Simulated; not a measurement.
# Grüneisen parameters and expansion of C (Diamond, Fd-3m)

Aim: how the vibrations of C (Diamond) shift with volume, and the expansion that follows.

Measurements to reproduce:
- volume expansion coefficient 3.5 1e-6/K and bulk modulus 442 GPa near room temperature (given in “High-Throughput Prediction of Finite-Temperature Properties using the Quasi-Harmonic Approximation”, 2016, arXiv:1603.06924)

Method: DFT LDA, scalar-relativistic, plane waves, PAW.

### Step 1. Set-up

It takes space group Fd-3m (No. 227, cubic). Conventional cell: a = 3.567 Å, b = 3.567 Å, c = 3.567 Å, α = 90.00°, β = 90.00°, γ = 90.00°. Nearest to C lie 4 C at 1.54 Å.

### Step 2. A first coarse run

Before spending time, one coarse run tells the gap and the pressure of the starting cell.

File input.yaml:

```yaml
crystal:
  lattice:
    - [0.0, 1.78337, 1.78337]
    - [1.78337, 0.0, 1.78337]
    - [1.78337, 1.78337, 0.0]
  atoms:
    - { symbol: C, position: [0.0, 0.0, 0.0] }
    - { symbol: C, position: [0.25, 0.25, 0.25] }
kpoints:
  mp_grid: { grid: [8, 8, 8] }
hamiltonian:
  xc: lda
scf:
  occupations: { method: gaussian, width: 0.1 }
  lower_state_search: "off"
output:
  forces: true
  stress: true
  eigenvalues: true
```

On the command line:

```sh
dft run input.yaml --threads 8 --pin off --max-ram 16384MiB --backend cpu --events-out ev --progress --plain --runs-dir out
```

Numbers of over 12 decimals in the logs are rounded to 6 here.

Log:

```text
Engine: dft, aarch64-unknown-linux-gnu
Pseudopotentials: kind: paw
Pseudopotential: C, paw, valence charge 4, recommended cutoff 420 eV (normal), C.paw
Functional definition: SPW92
  exchange = slater_x
  correlation = pw_c
Crystal: 2 atoms, lattice volume = 11.344 Å³
Basis set: ecut = 420 eV, 229 PW (Γ)
Bands: 8, of which v1, the nominal top of the filled ones, is band 4 counted from 1 (3 counted from 0)
Symmetry: 48 space group operations
Space group: Fd-3m (ITA 227), of the structure as read, at distance tolerance 2.2e-5 Å
k-points: 29 of 512
Non-local potential: C, projectors of the file, l = 0: 2, l = 1: 2, l = 2: 1
PAW form: soft (Blöchl's): semilocal exchange-correlation on the pseudo side does not see the compensation charge
PAW frozen core: C, regenerated for the run's functional, and the local potential with it (the file was generated under x = pbe(κ = 0.804, μ = 0.219515), c = pbe(β = 0.066725))
PAW one-centre angular grid: C, 110 points (default); XC on 64 Gauss nodes
Initial density: superposition of atomic densities (neutral atoms: chi_scale 0, normalization atom), corrected by the library's trained network
Initial wavefunctions: pseudopotential atomic-orbital guess
Functional: x = slater, c = lda
SCF iter   1: F=—  HF=-485.971071 eV  |F-HF|=—  |Δ(HF+E_count)|=         —  Δρ=7.12e-3  dr2=1.98e-3  ethr=1.77e-3  ⟨swp⟩=4.5  Hψ=1493  notcnv=0
preconditioner: auto → none  [insulator: Δε(μ)=4.100 eV  Ē_g=19.481 eV  σ=0.100 eV  W_gap=1.00  n_scr=0 (ndim 8)  ℏωp=31.2 eV  f_vac=0.000  D(μ)=0.00/eV (n_scr^D=0)  ε∞_Penn≈3.6]
SCF iter   2: F=—  HF=-485.970625 eV  |F-HF|=—  |Δ(HF+E_count)|=   4.46e-4  Δρ=3.35e-3  dr2=4.39e-4  ethr=2.48e-5  ⟨swp⟩=1.0  Hψ=467  notcnv=0
SCF iter   3: F=—  HF=-485.970504 eV  |F-HF|=—  |Δ(HF+E_count)|=   1.21e-4  Δρ=1.03e-4  dr2=1.09e-6  ethr=5.49e-6  ⟨swp⟩=1.0  Hψ=232  notcnv=0
SCF iter   4: F=—  HF=-485.970505 eV  |F-HF|=—  |Δ(HF+E_count)|=   8.84e-7  Δρ=3.02e-5  dr2=6.86e-8  ethr=1.37e-8  ⟨swp⟩=2.3  Hψ=353  notcnv=0
iter 5 did not close the SCF: its close was put off for the readings that it lacked (scf_convergence_deferred on its scf_iter line)
SCF iter   5: F=-485.970505 eV  HF=-485.970505 eV  |F-HF|=9.69e-10  |Δ(HF+E_count)|=   1.59e-8  Δρ=4.13e-6  dr2=1.53e-9  ethr=8.57e-10  ⟨swp⟩=2.3  Hψ=342  notcnv=0
SCF iter   6: F=-485.970505 eV  HF=-485.970505 eV  |F-HF|=2.33e-12  |Δ(HF+E_count)|=  6.95e-10  Δρ=6.17e-7  dr2=1.07e-11  ethr=1.92e-11  ⟨swp⟩=1.3  Hψ=749  notcnv=0
SCF 1 converged in 6 iterations: F = -485.970505 eV  dr2 = 1.07e-11
  greatest PAW one-centre occupation: 0.635 electrons in one spin orbital (limit 2), on the C atom at site 1 (counted from 0), in its partial waves of l = 0
SCF converged after 6 iterations
Free energy (F): -485.970505 eV
Harris-Foulkes:  -485.970505 eV  (|F-HF|=2.33e-12)
Internal energy: -485.970505 eV  (E = F + TS)
E sigma→0 (E₀):  -485.970505 eV
Fermi energy:    15.113865 eV
--- Per-component energies (eV) ---
  E_band       = 33.226490
  E_kinetic    = 184.441083
  E_local      = -124.338860  (includes V_loc(G=0)·N_el)
  E_nonlocal   = 55.372443
  E_hartree    = 26.560485
  E_xc         = -96.666196
  E_vxc        = -120.324698  (∫ρ·V_xc dr)
  E_paw        = -183.503783  (= ΣΔE_a)
  E_vpaw       = -15.044457  (= ΣTr[D̂ρ^β])
  E_aug_tail   = 0.000021  (compensation charges beyond the density's cutoff)
  E_ewald      = -347.961363
  E_core_change = 0.125665  (= ΣΔE_core)
  E_smearing   = -0.000000  (= −TS)
  E_closure    = 0.000000  (closes the sum)
  Σ components = -485.970505   (vs F -485.970505, Δ=0.00e0)
--- Forces (eV/Å), atoms counted from 1 ---
  atom   1  C     -0.00000000     0.00000000    -0.00000000
  atom   2  C      0.00000000    -0.00000000     0.00000000
  max |Σ_I F_I| component: 6.48e-17 eV/Å
--- Stress (GPa, compression-positive) ---
      -13.083433      -0.000000       0.000000
       -0.000000     -13.083433      -0.000000
       -0.000000      -0.000000     -13.083433
  P = ⅓ Tr σ = -13.0834 GPa (-130.834 kbar)
--- Band table (eV; the first three rows and the last of 29) ---
  k-point 0: bands = ["-8.2651", "13.0625", "13.0625", "13.0625", "18.6017", "18.6017", "18.6017", "26.5600"]
  k-point 1: bands = ["-7.8334", "10.6695", "12.4102", "12.4102", "19.4551", "19.4551", "19.9006", "26.8574"]
  k-point 2: bands = ["-6.5509", "6.5226", "11.3165", "11.3165", "20.7859", "20.7859", "21.2435", "27.6114"]
  k-point 28: bands = ["1.2759", "1.2759", "4.6974", "4.6974", "23.5069", "23.5069", "25.3746", "25.3746"]
```

Run time: 0.67 s. Hardware: 8 threads of Arm Neoverse V2, shared host; peak memory 0.22 GiB; 0.95 s of CPU time.

Reading the cycles: dr2 is the Hartree energy of the density residual (eV), the measure of convergence; HF is the Harris–Foulkes estimate of the energy, which meets the free energy F at convergence.

A gap read on the k-mesh alone can miss the band edges.

This step gave:

```
pressure          : -13.08 GPa
gap on the k-mesh : 4.104 eV
volume per atom   : 5.672 Å³/atom
```

The start is under -13 GPa at this level and looks like an insulator or semiconductor on this mesh.

### Step 3. A loose first relaxation

The start is far from rest, so a relaxation with loose thresholds first brings it near the minimum.

input.yaml: that of step 2 with these lines changed.

```diff
@@ -9,3 +9,3 @@
 kpoints:
-  mp_grid: { grid: [8, 8, 8] }
+  mp_grid: { grid: [10, 10, 10] }
 hamiltonian:
@@ -19 +19,6 @@
   eigenvalues: true
+relax:
+  adjacent_minimum: "off"
+  f_tol: 0.05
+  max_steps: 80
+  cell: { stress_tol: 0.5 }
```

Log:

```text
[...]
Crystal: 2 atoms, lattice volume = 11.344 Å³
Basis set: ecut = 420 eV, 229 PW (Γ)
Bands: 8, of which v1, the nominal top of the filled ones, is band 4 counted from 1 (3 counted from 0)
Symmetry: 48 space group operations
[...]
k-points: 47 of 1000
[...]
SCF iter   1: F=—  HF=-485.971802 eV  |F-HF|=—  |Δ(HF+E_count)|=         —  Δρ=7.12e-3  dr2=1.99e-3  ethr=1.77e-3  ⟨swp⟩=4.6  Hψ=2425  notcnv=0
[...]
SCF iter   6: F=-485.971191 eV  HF=-485.971191 eV  |F-HF|=1.93e-12  |Δ(HF+E_count)|=  7.24e-10  Δρ=6.19e-7  dr2=1.01e-11  ethr=2.08e-11  ⟨swp⟩=1.4  Hψ=1207  notcnv=0
SCF 1 converged in 6 iterations: F = -485.971191 eV  dr2 = 1.01e-11
[...]
relax step   1: F+E_penalty+E_count = -485.97119109 eV  Δ(F+E_penalty+E_count) = +0.000e0 eV  max|allowed force component| = 9.252e-18 eV/Å  Δτ_max = 0.0000 Å  P = -13.113 GPa  Ω = 11.344 Å³  (6 SCF iters, dr2 threshold 1.00e-7 eV, accepted)
Crystal: 2 atoms, lattice volume = 11.141 Å³
[...]
iter 1 solved again at ethr=3.05e-5 eV; its pass at ethr=3.10e-3 eV (dr2=2.44e-3 eV) is discarded
[...]
SCF iter   6: F=-485.984456 eV  HF=-485.984456 eV  |F-HF|=5.68e-14  |Δ(HF+E_count)|=  3.01e-12  Δρ=7.32e-8  dr2=2.07e-13  ethr=1.00e-12  ⟨swp⟩=1.0  Hψ=951  notcnv=0
SCF 2 converged in 6 iterations: F = -485.984456 eV  dr2 = 2.07e-13
[...]
relax step   2: F+E_penalty+E_count = -485.98445577 eV  Δ(F+E_penalty+E_count) = -1.326e-2 eV  max|allowed force component| = 9.714e-17 eV/Å  Δτ_max = 0.0000 Å  P = -5.076 GPa  Ω = 11.141 Å³  energy of the carried Pulay correction = +1.679e-3 eV  (6 SCF iters, dr2 threshold 2.00e-7 eV, accepted)
Crystal: 2 atoms, lattice volume = 11.016 Å³
Basis set: ecut = 420 eV, 181 PW (Γ)
[...]
SCF iter   6: F=-485.987416 eV  HF=-485.987416 eV  |F-HF|=0.00e0  |Δ(HF+E_count)|=  8.53e-13  Δρ=2.69e-8  dr2=3.06e-14  ethr=1.00e-12  ⟨swp⟩=1.0  Hψ=951  notcnv=0
SCF 3 converged in 6 iterations: F = -485.987416 eV  dr2 = 3.06e-14
[...]
relax step   3: F+E_penalty+E_count = -485.98741586 eV  Δ(F+E_penalty+E_count) = -2.960e-3 eV  max|allowed force component| = 1.758e-16 eV/Å  Δτ_max = 0.0000 Å  P = +0.188 GPa  Ω = 11.016 Å³  energy of the carried Pulay correction = +2.725e-3 eV  (6 SCF iters, dr2 threshold 2.00e-7 eV, accepted)
[...]
SCF iter   7: F=-485.985268 eV  HF=-485.985268 eV  |F-HF|=5.68e-14  |Δ(HF+E_count)|=  1.14e-13  Δρ=2.42e-10  dr2=5.07e-18  ethr=1.00e-12  ⟨swp⟩=1.0  Hψ=940  notcnv=0
SCF 4 converged in 7 iterations: F = -485.985268 eV  dr2 = 5.07e-18
relax step   4: F+E_penalty+E_count = -485.98526827 eV  Δ(F+E_penalty+E_count) = +2.148e-3 eV  max|allowed force component| = 1.480e-16 eV/Å  Δτ_max = 0.0000 Å  P = -0.132 GPa  Ω = 11.016 Å³  stress off target by 1.32e-1 GPa  SCF on the basis re-selected at this cell (its energy is not comparable with the rows above)  (7 SCF iters)
basis re-selected at this cell: Δ(F+E_penalty+E_count) = +2.148e-3 eV, ΔP = -0.321 GPa vs the last step (what re-selecting the basis moved, of the pressure what is left beyond the Pulay correction that the steps carried, after the strain that the cell walked since its last selection, with what the two solves' SCF thresholds leave and, on support functions, any second-order correction that the steps lacked; it is no m [...]
SCF converged after 7 iterations
Free energy (F): -485.985268 eV
[...]
Internal energy: -485.985268 eV  (E = F + TS)
E sigma→0 (E₀):  -485.985268 eV
Fermi energy:    15.699569 eV
[...]
--- Stress (GPa, compression-positive) ---
       -0.132482      -0.000000      -0.000000
       -0.000000      -0.132482      -0.000000
       -0.000000      -0.000000      -0.132482
  P = ⅓ Tr σ = -0.1325 GPa (-1.325 kbar)
--- Band table (eV; the first three rows and the last of 47) ---
[...]
--- Relaxed structure (3 steps of the walk, 3 accepted, 1 SCFs on fresh bases) ---
  F+E_penalty+E_count = -485.98526827 eV   max|allowed force component| = 1.480e-16 eV/Å   (the final SCF, on the basis selected at the relaxed cell)
  cell:  # Å, volume = 11.0164 Å³
    - [0, 1.766050, 1.766050]
    - [1.766050, 0, 1.766050]
    - [1.766050, 1.766050, 0]
  atoms:
    - { symbol: C, position: [0, 0, 0] }
    - { symbol: C, position: [0.25, 0.25, 0.25] }
```

Wall time 0.56 s (8 threads); peak memory 0.24 GiB.

The steps of the relaxation:

```csv
step,energy less that of the first step (eV),largest force component (eV/Å),pressure (GPa),volume (Å³)
1,0.0000,0.0000,-13.11,11.34
2,-0.0133,0.0000,-5.08,11.14
3,-0.0162,0.0000,0.19,11.02
4*,-0.0141,0.0000,-0.13,11.02
```

Relaxation steps marked * repeat the geometry before them on a plane-wave basis chosen anew for their cell, so energy and pressure can jump there.

Forces are held to the 48 operations that the run works with; a distortion that breaks them can't arise in this run.

```csv
"conventional cell, symmetrised",before,after,change
a (Å),3.567,3.532,-1.0 %
b (Å),3.567,3.532,-1.0 %
c (Å),3.567,3.532,-1.0 %
volume (Å³/atom),5.67,5.51,-2.9 %
```

The relaxed structure:

```cif
data_structure
_symmetry_space_group_name_H-M 'P 1'
_symmetry_Int_Tables_number 1
_cell_length_a 2.4976
_cell_length_b 2.4976
_cell_length_c 2.4976
_cell_angle_alpha 60.000
_cell_angle_beta 60.000
_cell_angle_gamma 60.000
_cell_volume 11.02
loop_
_atom_site_label
_atom_site_type_symbol
_atom_site_fract_x
_atom_site_fract_y
_atom_site_fract_z
_atom_site_occupancy
C1 C 0.00000 0.00000 0.00000 1
C2 C 0.25000 0.25000 0.25000 1
```

This step gave:

```
pressure          : -0.1325 GPa
gap on the k-mesh : 4.206 eV
volume per atom   : 5.508 Å³/atom
```

The relaxation ends with a pressure of -0.13 GPa.

### Step 4. Relaxation

The vibrations must be taken about the equilibrium of this functional, not about the starting cell, so the structure is relaxed.

File input.yaml:

```yaml
crystal:
  lattice:
    - [0.0, 1.7660495862, 1.7660495862]
    - [1.7660495862, 0.0, 1.7660495862]
    - [1.7660495862, 1.7660495862, 0.0]
  atoms:
    - { symbol: C, position: [0.0, 0.0, 0.0] }
    - { symbol: C, position: [0.25, 0.25, 0.25] }
kpoints:
  mp_grid: { grid: [12, 12, 12] }
hamiltonian:
  xc: lda
scf:
  occupations: { method: gaussian, width: 0.02 }
  lower_state_search: "off"
output:
  forces: true
  stress: true
  eigenvalues: true
relax:
  adjacent_minimum: "off"
  f_tol: 0.005
  max_steps: 80
  cell: { stress_tol: 0.05 }
```

Log:

```text
[...]
Crystal: 2 atoms, lattice volume = 11.016 Å³
Basis set: ecut = 420 eV, 181 PW (Γ)
Bands: 8, of which v1, the nominal top of the filled ones, is band 4 counted from 1 (3 counted from 0)
Symmetry: 48 space group operations
[...]
k-points: 72 of 1728
[...]
P = ⅓ Tr σ = -0.0062 GPa (-0.062 kbar)
--- Band table (eV; the first three rows and the last of 72) ---
[...]
--- Relaxed structure (3 steps of the walk, 3 accepted, 1 SCFs on fresh bases) ---
[...]
cell:  # Å, volume = 11.0130 Å³
    - [0, 1.765869, 1.765869]
    - [1.765869, 0, 1.765869]
    - [1.765869, 1.765869, 0]
  atoms:
    - { symbol: C, position: [0, 0, 0] }
    - { symbol: C, position: [0.250000, 0.250000, 0.250000] }
[key lines of the parts left out:]
SCF converged after 7 iterations
Free energy (F): -485.985221 eV
Fermi energy:    15.701645 eV
```

The job ended after 0.76 s (8 threads; peak memory 0.24 GiB; 3.1 s of CPU time).

Little changed from the start: no atom moved by 0.005 Å and no cell edge by 0.1 %.

This step gave:

| Property | Result |
| --- | --- |
| pressure | -0.006232 GPa |
| gap on the k-mesh | 4.197 eV |
| volume per atom | 5.506 Å³/atom |

### Step 5. Tight relaxation

The relaxation is repeated with tighter thresholds on force and stress, since phonons are sensitive to what is left; a change of mesh or smearing in the input moves the cell too.

input.yaml, the sections that differ from step 4:

```yaml
crystal:
  lattice:
    - [0.0, 1.765868803, 1.765868803]
    - [1.765868803, 0.0, 1.765868803]
    - [1.765868803, 1.765868803, 0.0]
  atoms:
    - { symbol: C, position: [0.0, 0.0, 0.0] }
    - { symbol: C, position: [0.25, 0.25, 0.25] }
scf:
  occupations: { method: fixed }
  lower_state_search: "off"
relax:
  adjacent_minimum: "off"
  f_tol: 0.001
  max_steps: 60
  cell: { stress_tol: 0.01 }
# kpoints, hamiltonian, output: as in step 4
```

Log:

```text
[...]
Crystal: 2 atoms, lattice volume = 11.013 Å³
Basis set: ecut = 420 eV, 181 PW (Γ)
Bands: 8, of which v1, the nominal top of the filled ones, is band 4 counted from 1 (3 counted from 0)
Symmetry: 48 space group operations
[...]
k-points: 72 of 1728
[...]
P = ⅓ Tr σ = -0.0062 GPa (-0.062 kbar)
--- Band table (eV; the first three rows and the last of 72) ---
[...]
--- Relaxed structure (1 steps of the walk, 1 accepted, 1 SCFs on fresh bases) ---
[...]
cell:  # Å, volume = 11.0130 Å³
    - [0.0, 1.765868803, 1.765868803]
    - [1.765868803, 0.0, 1.765868803]
    - [1.765868803, 1.765868803, 0.0]
  atoms:
    - { symbol: C, position: [0.0, 0.0, 0.0] }
    - { symbol: C, position: [0.25, 0.25, 0.25] }
[key lines of the parts left out:]
SCF converged after 3 iterations
Free energy (F): -485.985221 eV
Fermi energy:    13.602936 eV
```

It took 0.36 s on 8 threads; peak memory 0.24 GiB; 1.4 s of CPU time.

Little changed from the start: no atom moved by 0.005 Å and no cell edge by 0.1 %.

This step gave:

- pressure: -0.006238 GPa

The residual pressure is -0.0062 GPa, small enough for phonons.

(Part 1 of 4 ends here.)

[Logs are printed without paths, hosts, clocks, repeated set-up lines and the standing remarks that a program may print on its own settings, such as how far it seeks lower states.]

[Hosts, paths, dates, database ids (printed as entryN), source tags and the programs' standing remarks are cut or masked in the printed files.]

[A step with changed settings may run another functional than the one named; its input shows which.]

[Of the runs on displaced cells, only some may be shown.]
